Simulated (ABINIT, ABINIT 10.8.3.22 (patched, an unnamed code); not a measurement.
**A GW run on Na2H6Pt (Fm-3m) in ABINIT, with inputs changed**

What do changed inputs do to GW on Na2H6Pt (Fm-3m)?

Method: LDA and many-body steps on it, plane waves, in ABINIT 10.8.3.22 (patched build).

## (1) Starting point

The structure is cubic, space group Fm-3m (No. 225). Conventional cell: a = 7.259 Å, b = 7.259 Å, c = 7.259 Å, α = 90.00°, β = 90.00°, γ = 90.00°. Na has 12 H at 2.57 Å nearest. Nearest to H lie 1 Pt at 1.64 Å and 4 H at 2.32 Å and 4 Na at 2.57 Å. Pt has 6 H at 1.64 Å nearest. Farther neighbours are not listed.

Structure file:

```cif
data_structure
_symmetry_space_group_name_H-M 'Fm-3m'
_symmetry_Int_Tables_number 225
_cell_length_a 7.2586
_cell_length_b 7.2586
_cell_length_c 7.2586
_cell_angle_alpha 90.000
_cell_angle_beta 90.000
_cell_angle_gamma 90.000
_cell_volume 382.44
loop_
_atom_site_label
_atom_site_type_symbol
_atom_site_symmetry_multiplicity
_atom_site_Wyckoff_symbol
_atom_site_fract_x
_atom_site_fract_y
_atom_site_fract_z
_atom_site_occupancy
Na1 Na 8 c 0.25000 0.25000 0.75000 1
H1 H 24 e 0.00000 0.00000 0.77446 1
Pt1 Pt 4 a 0.00000 0.00000 0.00000 1
```

The cell and positions are those that the Materials Project relaxed with its own functionals (PBE, PBE+U or r2SCAN), kept fixed. Spin-orbit coupling is left out unless a step names it.

## (2) Screening, 2×2×2 mesh, 84 bands, screening to 114.3 eV

This step: ABINIT 10.8.3.22 (patched build); RPA screening on LDA, plane waves, norm-conserving pseudopotentials.

The RPA dielectric matrix is built and inverted for each q.

run.abi

```
acell 3*1.0 Angstrom
rprim 
  0.000000000000 3.629315950000 3.629315950000
  3.629315950000 0.000000000000 3.629315950000
  3.629315950000 3.629315950000 0.000000000000
ntypat 3
znucl 11 1 78
natom 9
typat 1 1 2 2 2 2 2 2 3
xred 
  0.750000000000 0.750000000000 0.750000000000
  0.250000000000 0.250000000000 0.250000000000
  0.774464350000 0.774464350000 0.225535650000
  0.225535650000 0.774464350000 0.225535650000
  0.774464350000 0.225535650000 0.225535650000
  0.225535650000 0.225535650000 0.774464350000
  0.774464350000 0.225535650000 0.774464350000
  0.225535650000 0.774464350000 0.774464350000
  0.000000000000 0.000000000000 0.000000000000
pp_dirpath "pseudos"
pseudos "Na.upf, H.upf, Pt.upf"
ecut 38
ngkpt 2 2 2
nshiftk 1
shiftk 0 0 0
kptopt 1
chksymbreak 0
istwfk *1
occopt 1
irdwfk 1
optdriver 3
nband 84
ecuteps 4.2
inclvkb 2
awtr 1
symchi 1
indata_prefix "in"
outdata_prefix "out"
tmpdata_prefix "tmp"
```

Command:

```bash
abinit run.abi > log
```

The program printed:

```text
.Version 10.8.3.22 of ABINIT. v10.8.2 released Aug 2026.

 Symmetries : space group Fm -3 m (#225); Bravais cF (face-center cubic)
[... echo of the input left out ...]
== DATASET  1 ==================================================================
-   mpi_nproc: 1, omp_nthreads: -1 (-1 if OMP is not activated)

--- !DatasetInfo
iteration_state: {dtset: 1, }
dimensions: {natom: 9, nkpt: 3, mband: 84, nsppol: 1, nspinor: 1, nspden: 1, mpw: 7239, }
cutoff_energies: {ecut:  38.0, pawecutdg:  -1.0, }
electrons: {nelect:   4.20000000E+01, charge:   0.00000000E+00, occopt:   1.00000000E+00, tsmear:   1.00000000E-02, }

 SCREENING: Calculation of the susceptibility and dielectric matrices

 Based on a program developped by R.W. Godby, V. Olevano, G. Onida, and L. Reining.
 Incorporated in ABINIT by V. Olevano, G.-M. Rignanese, and M. Torrent.
.Using double precision arithmetic ; gwpc =  8

[... cell and pseudopotentials left out ...]
--------------------------------------------------------------------------------

 ==== K-mesh for the wavefunctions ====
 Number of points in the irreducible wedge :     3
[... list of points left out ...]
 Together with 48 symmetry operations and time-reversal symmetry
 yields     8 points in the full Brillouin Zone.

 ==== Q-mesh for the screening function ====
 Number of points in the irreducible wedge :     3
[... list of points left out ...]
 Together with 48 symmetry operations and time-reversal symmetry
 yields     8 points in the full Brillouin Zone.

 setmesh: FFT mesh size selected  =    36x   36x   36
          total number of points  =        46656

 vcoul_init : cutoff-mode = AUXILIARY_FUNCTION
 q-points for optical limit:   1
     1)      0.000010    0.000020    0.000030

- screening: taking advantage of time-reversal symmetry
- Maximum band index for partially occupied states nbvw = 21
- Remaining bands to be divided among processors   nbcw = 63
- Number of bands treated by each node ~63

 Number of electrons calculated from density =   42.0000; Expected =   42.0000
 average of density, n =  0.065095
 r_s =    1.5421
 omega_plasma =   24.6110 [eV]

 calculating chi0 at frequencies [eV] :
  1    0.000000E+00    0.000000E+00
  2    0.000000E+00    2.461103E+01

--------------------------------------------------------------------------------
  q-point number  1        q = ( 0.000000, 0.000000, 0.000000) [r.l.u.]
--------------------------------------------------------------------------------
[... chi0 elements left out ...]
 For q-point:  0.000010 0.000020 0.000030
  dielectric constant =   4.1050
  dielectric constant without local fields =   5.0990

  Average fulfillment of the sum rule on Im[epsilon] for q-point    1 :     42.85  [%]
[... wings left out ...]
  q-point number  2        q = ( 0.500000, 0.000000, 0.000000) [r.l.u.]
--------------------------------------------------------------------------------
[... chi0 elements left out ...]
  Average fulfillment of the sum rule on Im[epsilon] for q-point    2 :     49.60  [%]

 [... 1 further q-points ...]
```

The job ended after 31 s (1 MPI rank of Arm Neoverse V2, shared host; peak memory 0.41 GiB).

Numbers from this step:

- ε∞ with local fields, on this mesh, along the program's q direction: 4.105
- the same without local fields: 5.099
- plasma frequency: 24.61 eV
- plane waves in the screening matrix: 283

Local fields lower ε∞ by 19 %. On a Γ-centred mesh this coarse the value itself is usually too large, while a short band sum pulls it down.

## (3) Base

The self-energy is evaluated for the states that the input lists, and the levels follow from it, in one-shot runs by the linearised quasiparticle equation.

This step: G0W0 on LDA, plane waves, norm-conserving pseudopotentials.

Edit run.abi of step 2 so:

```diff
@@ -30,8 +30,19 @@
 irdwfk 1
-optdriver 3
+optdriver 4
 nband 84
+gwcalctyp 0
+ecutsigx 38
+symsigma 1
+nkptgw 3
+kptgw 
+  0.5000000000 0.0000000000 0.0000000000
+  0.5000000000 0.5000000000 0.0000000000
+  0.0000000000 0.0000000000 0.0000000000
+bdgw 
+  20 23
+  20 23
+  19 24
 ecuteps 4.2
-inclvkb 2
-awtr 1
-symchi 1
+irdscr 1
+ppmodel 1
 indata_prefix "in"
```

Command:

```bash
abinit run.abi > log
```

The program printed:

```text
.Version 10.8.3.22 of ABINIT. v10.8.2 released Aug 2026.

 Symmetries : space group Fm -3 m (#225); Bravais cF (face-center cubic)
[... echo of the input left out ...]
== DATASET  1 ==================================================================
-   mpi_nproc: 1, omp_nthreads: -1 (-1 if OMP is not activated)

--- !DatasetInfo
iteration_state: {dtset: 1, }
dimensions: {natom: 9, nkpt: 3, mband: 84, nsppol: 1, nspinor: 1, nspden: 1, mpw: 7239, }
cutoff_energies: {ecut:  38.0, pawecutdg:  -1.0, }
electrons: {nelect:   4.20000000E+01, charge:   0.00000000E+00, occopt:   1.00000000E+00, tsmear:   1.00000000E-02, }

 SIGMA: Calculation of the GW corrections

 Based on a program developped by R.W. Godby, V. Olevano, G. Onida, and L. Reining.
 Incorporated in ABINIT by V. Olevano, G.-M. Rignanese, and M. Torrent.
.Using double precision arithmetic ; gwpc =  8

[... cell and pseudopotentials left out ...]
--------------------------------------------------------------------------------

 ==== K-mesh for the wavefunctions ====
 Number of points in the irreducible wedge :     3
[... list of points left out ...]
 Together with 48 symmetry operations and time-reversal symmetry
 yields     8 points in the full Brillouin Zone.

 ==== Q-mesh for screening function ====
 Number of points in the irreducible wedge :     3
[... list of points left out ...]
 Together with 48 symmetry operations and time-reversal symmetry
 yields     8 points in the full Brillouin Zone.

 vcoul_init : cutoff-mode = AUXILIARY_FUNCTION
 q-points for optical limit:   1
     1)      0.000010    0.000020    0.000030
 setmesh: FFT mesh size selected  =    54x   54x   54
          total number of points  =       157464

 Number of electrons calculated from density =   42.0000; Expected =   42.0000
 average of density, n =  0.065095
 r_s =    1.5421
 omega_plasma =   24.6110 [eV]

 === KS Band Gaps ===
  >>>> For spin  1
   Minimum direct gap =   4.1149 [eV], located at k-point      :   0.5000  0.5000  0.0000
   Fundamental gap    =   3.3410 [eV], Top of valence bands at :   0.5000  0.0000  0.0000
                                       Bottom of conduction at :   0.5000  0.5000  0.0000
 SIGMA fundamental parameters:
 PLASMON POLE MODEL  1
 number of plane-waves for SigmaX                 7239
 number of plane-waves for SigmaC and W            283
 number of plane-waves for wavefunctions          7239
 number of bands                                    84
 number of independent spin polarizations            1
 number of spinorial components                      1
 number of k-points in IBZ                           3
 number of q-points in IBZ                           3
 number of symmetry operations                      48
 number of k-points in BZ                            8
 number of q-points in BZ                            8
 number of frequencies for dSigma/dE                 9
 frequency step for dSigma/dE [eV]                0.25
 number of omega for Sigma on real axis              0
 max omega for Sigma on real axis  [eV]           0.00
 zcut for avoiding poles [eV]                     0.10

 EPSILON^-1 parameters (SCR file):
 dimension of the eps^-1 matrix on file            283
 dimension of the eps^-1 matrix used               283
 number of plane-waves for wavefunctions          7239
 number of bands                                    84
 number of q-points in IBZ                           3
 number of frequencies                               2
 number of real frequencies                          1
 number of imag frequencies                          1

 matrix elements of self-energy operator (all in [eV])

 Perturbative Calculation

--- !SelfEnergy_ee
iteration_state: {dtset: 1, }
kpoint     : [   0.500,    0.000,    0.000, ]
spin       : 1
KS_gap     :    5.659
QP_gap     :    8.051
Delta_QP_KS:    2.392
data: !SigmaeeData |
     Band     E0 <VxcDFT>   SigX SigC(E0)      Z dSigC/dE  Sig(E)    E-E0       E
       20   0.268 -12.043 -14.985   2.049   0.816  -0.225 -12.772  -0.729  -0.461
       21   0.268 -12.043 -14.985   2.049   0.816  -0.225 -12.772  -0.729  -0.461
       22   5.927 -13.071  -8.494  -2.573   0.830  -0.205 -11.408   1.663   7.590
       23   5.927 -13.071  -8.494  -2.573   0.830  -0.205 -11.408   1.663   7.590

--- !SelfEnergy_ee
iteration_state: {dtset: 1, }
kpoint     : [   0.500,    0.500,    0.000, ]
spin       : 1
KS_gap     :    4.115
QP_gap     :    6.401
Delta_QP_KS:    2.286
data: !SigmaeeData |
     Band     E0 <VxcDFT>   SigX SigC(E0)      Z dSigC/dE  Sig(E)    E-E0       E
       20  -0.506 -11.507 -14.575   2.077   0.815  -0.227 -12.314  -0.808  -1.314
       21  -0.506 -11.507 -14.575   2.077   0.815  -0.227 -12.314  -0.808  -1.314
[...]
--- !SelfEnergy_ee
iteration_state: {dtset: 1, }
kpoint     : [   0.000,    0.000,    0.000, ]
spin       : 1
KS_gap     :    5.839
QP_gap     :    8.091
Delta_QP_KS:    2.252
data: !SigmaeeData |
     Band     E0 <VxcDFT>   SigX SigC(E0)      Z dSigC/dE  Sig(E)    E-E0       E
[...]
22   5.910  -9.452  -4.524  -3.161   0.844  -0.184  -7.960   1.492   7.402
       23   7.578 -14.647  -9.643  -2.713   0.820  -0.219 -12.768   1.879   9.458
       24   7.578 -14.647  -9.643  -2.713   0.820  -0.219 -12.768   1.879   9.458

 New Fermi energy :        8.499005E-02 Ha ,    2.312697E+00 eV

 === QP Band Gaps ===
  >>>> For spin  1
   Minimum direct gap =   6.4005 [eV], located at k-point      :   0.5000  0.5000  0.0000
   Fundamental gap    =   5.5480 [eV], Top of valence bands at :   0.5000  0.0000  0.0000
                                       Bottom of conduction at :   0.5000  0.5000  0.0000

== END DATASET(S) ==============================================================
================================================================================

 -outvars: echo values of variables after computation  --------
           etotal      0.0000000000E+00
            nband          84
             nkpt           3
          spgroup         225
 [... the other variables as echoed above ...]

 Calculation completed.
```

Elapsed: 19 s, on 1 MPI rank; peak memory 0.35 GiB.

This step gave:

```
G0W0 gap on the points computed              : 5.548 eV
starting gap on the mesh                     : 3.341 eV
k of the valence top                         : 0.5, 0, 0
k of the conduction bottom                   : 0.5, 0.5, 0
Z at the valence top                         : 0.816
Z at the conduction bottom                   : 0.837
least direct G0W0 gap on the computed points : 6.401 eV
```

The gap on the mesh goes from 3.34 eV to 5.55 eV, a correction of +2.21 eV.

## (4) Broadening of the poles

Edit run.abi of step 3 so:

```diff
@@ -47,2 +47,3 @@
 ppmodel 1
+zcut 1.0 eV
 indata_prefix "in"
```

Command:

```bash
abinit run.abi > log
```

The program printed:

```text
.Version 10.8.3.22 of ABINIT. v10.8.2 released Aug 2026.

 Symmetries : space group Fm -3 m (#225); Bravais cF (face-center cubic)
[... echo of the input left out ...]
== DATASET  1 ==================================================================
-   mpi_nproc: 1, omp_nthreads: -1 (-1 if OMP is not activated)

--- !DatasetInfo
iteration_state: {dtset: 1, }
dimensions: {natom: 9, nkpt: 3, mband: 84, nsppol: 1, nspinor: 1, nspden: 1, mpw: 7239, }
cutoff_energies: {ecut:  38.0, pawecutdg:  -1.0, }
electrons: {nelect:   4.20000000E+01, charge:   0.00000000E+00, occopt:   1.00000000E+00, tsmear:   1.00000000E-02, }

 SIGMA: Calculation of the GW corrections

 Based on a program developped by R.W. Godby, V. Olevano, G. Onida, and L. Reining.
 Incorporated in ABINIT by V. Olevano, G.-M. Rignanese, and M. Torrent.
.Using double precision arithmetic ; gwpc =  8

[... cell and pseudopotentials left out ...]
--------------------------------------------------------------------------------

 ==== K-mesh for the wavefunctions ====
 Number of points in the irreducible wedge :     3
[... list of points left out ...]
 Together with 48 symmetry operations and time-reversal symmetry
 yields     8 points in the full Brillouin Zone.

 ==== Q-mesh for screening function ====
 Number of points in the irreducible wedge :     3
[... list of points left out ...]
 Together with 48 symmetry operations and time-reversal symmetry
 yields     8 points in the full Brillouin Zone.

 vcoul_init : cutoff-mode = AUXILIARY_FUNCTION
 q-points for optical limit:   1
     1)      0.000010    0.000020    0.000030
 setmesh: FFT mesh size selected  =    54x   54x   54
          total number of points  =       157464

 Number of electrons calculated from density =   42.0000; Expected =   42.0000
[...]
Perturbative Calculation

--- !SelfEnergy_ee
iteration_state: {dtset: 1, }
kpoint     : [   0.500,    0.000,    0.000, ]
spin       : 1
KS_gap     :    5.659
QP_gap     :    8.051
Delta_QP_KS:    2.392
data: !SigmaeeData |
     Band     E0 <VxcDFT>   SigX SigC(E0)      Z dSigC/dE  Sig(E)    E-E0       E
       20   0.268 -12.043 -14.985   2.049   0.816  -0.225 -12.772  -0.729  -0.461
       21   0.268 -12.043 -14.985   2.049   0.816  -0.225 -12.772  -0.729  -0.461
       22   5.927 -13.071  -8.494  -2.573   0.830  -0.205 -11.408   1.663   7.590
[...]
--- !SelfEnergy_ee
iteration_state: {dtset: 1, }
kpoint     : [   0.500,    0.500,    0.000, ]
spin       : 1
KS_gap     :    4.115
QP_gap     :    6.401
Delta_QP_KS:    2.286
data: !SigmaeeData |
     Band     E0 <VxcDFT>   SigX SigC(E0)      Z dSigC/dE  Sig(E)    E-E0       E
[...]
--- !SelfEnergy_ee
iteration_state: {dtset: 1, }
kpoint     : [   0.000,    0.000,    0.000, ]
spin       : 1
KS_gap     :    5.839
QP_gap     :    8.091
Delta_QP_KS:    2.251
data: !SigmaeeData |
     Band     E0 <VxcDFT>   SigX SigC(E0)      Z dSigC/dE  Sig(E)    E-E0       E
[...]
23   7.578 -14.647  -9.643  -2.713   0.820  -0.220 -12.769   1.878   9.457
       24   7.578 -14.647  -9.643  -2.713   0.820  -0.220 -12.769   1.878   9.457

 New Fermi energy :        8.499056E-02 Ha ,    2.312711E+00 eV

 === QP Band Gaps ===
  >>>> For spin  1
   Minimum direct gap =   6.4006 [eV], located at k-point      :   0.5000  0.5000  0.0000
   Fundamental gap    =   5.5480 [eV], Top of valence bands at :   0.5000  0.0000  0.0000
                                       Bottom of conduction at :   0.5000  0.5000  0.0000

== END DATASET(S) ==============================================================
================================================================================

 -outvars: echo values of variables after computation  --------
           etotal      0.0000000000E+00
            nband          84
             nkpt           3
          spgroup         225
 [... the other variables as echoed above ...]

 Calculation completed.
```

It took 19 s on 1 MPI rank; peak memory 0.36 GiB.

Numbers from this step:

```yaml
g0w0_gap_on_the_points_computed: 5.548 eV
starting_gap_on_the_mesh: 3.341 eV
k_of_the_valence_top: 0.5, 0, 0
k_of_the_conduction_bottom: 0.5, 0.5, 0
z_at_the_valence_top: 0.816
z_at_the_conduction_bottom: 0.837
least_direct_g0w0_gap_on_the_computed_points: 6.401 eV
```

Against G0W0 in ABINIT (2×2×2 mesh, 84 bands, screening to 114.3 eV, Godby-Needs plasmon pole), the gap moves by +0.000 eV.

(Part 1 of 2 ends here.)

[Paths, hosts, dates, memory and timing lines, banners, echoed tables and standing remarks are left out of the program output.]

[Logs are printed without paths, hosts, clocks, repeated set-up lines and the standing remarks that a program may print on its own settings, such as how far it seeks lower states.]

[Runs of the session that timed out or met a known fault of the program may be left out.]

[Hosts, paths, dates, database ids (printed as entryN), source tags and the programs' standing remarks are cut or masked in the printed files.]

[G0W0 gaps are taken among the corrected bands and points alone; a level outside them can change the order at an edge.]

[Where the unnamed code stands beside ABINIT at settings called matched, ABINIT's density can come from a denser mesh and the files from another edition; pairs whose starting gaps differed by over 0.03 eV were left out, so agreement reads better than it is.]
